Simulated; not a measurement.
# Collinear magnetic orders of GdOF, part 2 of 2

Does GdOF prefer parallel or opposed moments?

Plane-wave spin-polarised DFT; first run at PBEsol; each input names its own settings.

So far. Step 4 (Start 3: antiferro q=(1/2,1/2,1/2) +−+−): The run ends antiferromagnetic, with moments up to 6.79 μB, 1.64 meV an atom below the first run in free energy. Step 5 (Order 4, typed as antiferro q=(0,0,1/2) +−−+): The run ends antiferromagnetic, with moments up to 6.79 μB, 2.22 meV an atom below the first run in free energy.

In doubt: warnings of the run leave room for a lower electronic state (steps 6, 7), so energies may not be the lowest and differences between runs may mislead.

### Step 6. Start 5: antiferro q=(0,1/2,0) +−+−

Level of this step: PBEsol; plane-wave spin-polarised DFT, collinear, default PAW files, self-consistent single point.

The density is converged from the given moments; the state reached depends on that start.

This order needs a doubled cell of 12 atoms.

This run holds the same structure in another cell (b 3.895 → 7.790 Å, c 11.101 → 5.550 Å).

Contents of input.yaml:

```yaml
crystal:
  lattice:
    - [3.894879845, 0.0, 0.0]
    - [0.0, 7.78975969, 0.0]
    - [0.0, 0.0, 5.55033824]
  atoms:
    - { symbol: Gd, position: [0.0, 0.25, 0.71340955], spin: 7.0 }
    - { symbol: Gd, position: [0.0, 0.75, 0.71340955], spin: -7.0 }
    - { symbol: Gd, position: [0.5, 0.0, 0.28659045], spin: 7.0 }
    - { symbol: Gd, position: [0.5, 0.5, 0.28659045], spin: -7.0 }
    - { symbol: O, position: [0.0, 0.0, 0.5] }
    - { symbol: O, position: [0.0, 0.5, 0.5] }
    - { symbol: O, position: [0.5, 0.25, 0.5] }
    - { symbol: O, position: [0.5, 0.75, 0.5] }
    - { symbol: F, position: [0.0, 0.0, 0.0] }
    - { symbol: F, position: [0.0, 0.5, 0.0] }
    - { symbol: F, position: [0.5, 0.25, 0.0] }
    - { symbol: F, position: [0.5, 0.75, 0.0] }
magnetization:
  spin_polarized: true
kpoints:
  mp_grid: { grid: [8, 4, 6] }
hamiltonian:
  xc: pbesol
scf:
  occupations: { method: fermi_dirac, width: 0.1 }
checkpoint:
  write: ground.run
  compress: false
  write_wavefunctions: false
  write_every: 100000
```

Launch:

```console
dft run input.yaml --threads 4 --pin off --max-ram 8192MiB --backend cpu --events-out ev --progress --plain --runs-dir out
```

Numbers of over 12 decimals in the logs are rounded to 6 here.

Log:

```text
[...]
Crystal: 12 atoms, lattice volume = 168.398 Å³
Basis set: ecut = 420 eV, 3317 PW (Γ)
Bands: 92, of which v1, the nominal top of the filled ones, is band 62 counted from 1 (61 counted from 0)
Symmetry: 4 space group operations
[...]
k-points: 70 of 192
[...]
Starting moments: Σ|m| = 28 μB on 4 of 12 sites
[...]
Free energy (F): -42381.887164 eV
[...]
Internal energy: -42381.887164 eV  (E = F + TS)
E sigma→0 (E₀):  -42381.887164 eV
Entropy (-TS):   -0.000000 eV (-0.000 meV/atom)
Fermi energy:    11.411701 eV
[...]
[key lines of the parts left out:]
SCF converged after 13 iterations
Magnetization: 0.0000 μB (62.0000 up, 62.0000 down)
```

Wall time 45 s (4 threads of Intel Xeon Platinum 8259CL at 2.50GHz (Skylake/Cascade Lake), shared host); peak memory 1.7 GiB; 2.7 min of CPU time.

The run ends antiferromagnetic, with moments up to 6.79 μB, 1.40 meV an atom below the first run in free energy.

### Step 7. Start 6: antiferro q=(0,0,1/2) +−+−

The cell is doubled to 12 atoms to hold this order.

input.yaml, the sections that differ from step 6:

```yaml
crystal:
  lattice:
    - [3.894879845, 0.0, 0.0]
    - [0.0, 3.894879845, 0.0]
    - [0.0, 0.0, 11.10067648]
  atoms:
    - { symbol: Gd, position: [0.0, 0.5, 0.356704775], spin: 7.0 }
    - { symbol: Gd, position: [0.0, 0.5, 0.856704775], spin: -7.0 }
    - { symbol: Gd, position: [0.5, 0.0, 0.143295225], spin: 7.0 }
    - { symbol: Gd, position: [0.5, 0.0, 0.643295225], spin: -7.0 }
    - { symbol: O, position: [0.0, 0.0, 0.25] }
    - { symbol: O, position: [0.0, 0.0, 0.75] }
    - { symbol: O, position: [0.5, 0.5, 0.25] }
    - { symbol: O, position: [0.5, 0.5, 0.75] }
    - { symbol: F, position: [0.0, 0.0, 0.0] }
    - { symbol: F, position: [0.0, 0.0, 0.5] }
    - { symbol: F, position: [0.5, 0.5, 0.0] }
    - { symbol: F, position: [0.5, 0.5, 0.5] }
kpoints:
  mp_grid: { grid: [8, 8, 3] }
# magnetization, hamiltonian, scf, checkpoint: as in step 6
```

Log:

```text
[...]
Crystal: 12 atoms, lattice volume = 168.398 Å³
Basis set: ecut = 420 eV, 3341 PW (Γ)
Bands: 92, of which v1, the nominal top of the filled ones, is band 62 counted from 1 (61 counted from 0)
Symmetry: 16 space group operations
[...]
k-points: 30 of 192
[...]
Starting moments: Σ|m| = 28 μB on 4 of 12 sites
[...]
Free energy (F): -42381.870781 eV
[...]
Internal energy: -42381.870780 eV  (E = F + TS)
E sigma→0 (E₀):  -42381.870781 eV
Entropy (-TS):   -0.000001 eV (-0.000 meV/atom)
Fermi energy:    11.447115 eV
[...]
[key lines of the parts left out:]
SCF converged after 14 iterations
Magnetization: 0.0000 μB (62.0000 up, 62.0000 down)
```

Wall time 28 s (4 threads); peak memory 1.1 GiB.

The run ends antiferromagnetic, with moments up to 6.79 μB.

### Step 8. The states side by side

Lowest of the starts tried; no proof of the ground state. Ranking, by row:

```csv
typed order,final state,order kept,energy over the lowest (meV an atom),energy (meV a magnetic atom),largest moment (μB),net moment (μB a cell),atoms
antiferro +-,antiferromagnetic,yes,0,0,6.787,0,6
"antiferro q=(0,0,1/2) +--+",antiferromagnetic,yes,0.038,0.113,6.788,0,12
"antiferro q=(1/2,1/2,1/2) +-+-",antiferromagnetic,yes,0.618,1.855,6.787,0,12
"antiferro q=(0,1/2,0) +-+-",antiferromagnetic,yes,0.856,2.567,6.788,0,12
"antiferro q=(0,0,1/2) +-+-",antiferromagnetic,yes,2.221,6.662,6.791,0,12
ferro ++,ferromagnetic,yes,2.255,6.766,6.791,14,6
```

### Step 9. Check by the couplings

Couplings from a run on the lowest state (constrained moments), the nearest shells, then any above a tenth of the largest J:

```csv
pair,distance (Å),mean J (meV),range within the shell (meV)
Gd–Gd,3.63,-0.824,0
Gd–Gd,3.89,-0.156,0
Gd–Gd,4.21,-0.0288,0
Gd–Gd,5.51,-0.00683,0
Gd–Gd,5.55,0.00331,0
Gd–Gd,6.60,-0.00443,0
Gd–Gd,6.78,5.4e-4,0
Gd–Gd,6.93,-3.6e-4,0
```

With E = −Σ J e·e over ordered pairs, summed pair by pair out to 11.76 Å, the orders cost (meV a magnetic atom):

```csv
typed order,self-consistent,from the couplings
antiferro +-,0.0,0.0
"antiferro q=(0,0,1/2) +--+",0.1,0.3
"antiferro q=(1/2,1/2,1/2) +-+-",1.9,2.2
"antiferro q=(0,1/2,0) +-+-",2.6,2.8
"antiferro q=(0,0,1/2) +-+-",6.7,6.7
ferro ++,6.8,6.9
```

### Step 10. Summary of results

| Property | Result |
| --- | --- |
| lowest state found | antiferromagnetic (typed antiferro +−) |
| largest site moment in that state | 6.79 μB |
| net moment a cell in that state | 0 μB |
| next state | antiferromagnetic, 0.113 meV a magnetic atom higher |

In words: Of the runs that finished, the antiferromagnetic state from the start «antiferro +−» lies lowest, with moments up to 6.79 μB, 0.11 meV a magnetic atom below the next, another antiferromagnetic state. The two lowest states lie so close that the mesh, the functional or spin–orbit coupling could swap them. The moments on Gd change by no more than 1 % between the orders, so they keep their size. The couplings rank the orders as the self-consistent runs do; the largest miss is 0.358 meV, on an order at 1.85 meV.

To bear in mind: The k meshes of the cells are not all equivalent, which blurs small differences. Only 6 distinct end states were reached, which is no proof of the ground state: further patterns and wavevectors are not in the ranking. The cell is a computed entry of a database, at its computed volume; whether it is the phase that this substance takes at low temperature was not checked, so the results belong to this structure alone. Without a U the 4f levels lie too near the Fermi level, which distorts moments, couplings and any orbital moment. The 4f shell is half filled, so it carries no orbital moment to first order.

[Logs and program files are shortened in this print: banners, set-up blocks, solver, clock and traceback lines can be left out without a mark of their own.]

[Logs are printed without paths, hosts, clocks, repeated set-up lines and the standing remarks that a program may print on its own settings, such as how far it seeks lower states.]

[Hosts, paths, dates, database ids (printed as entryN), source tags and the programs' standing remarks are cut or masked in the printed files.]

[Where a cell is said to come from a database of computed structures, the database is the Materials Project.]
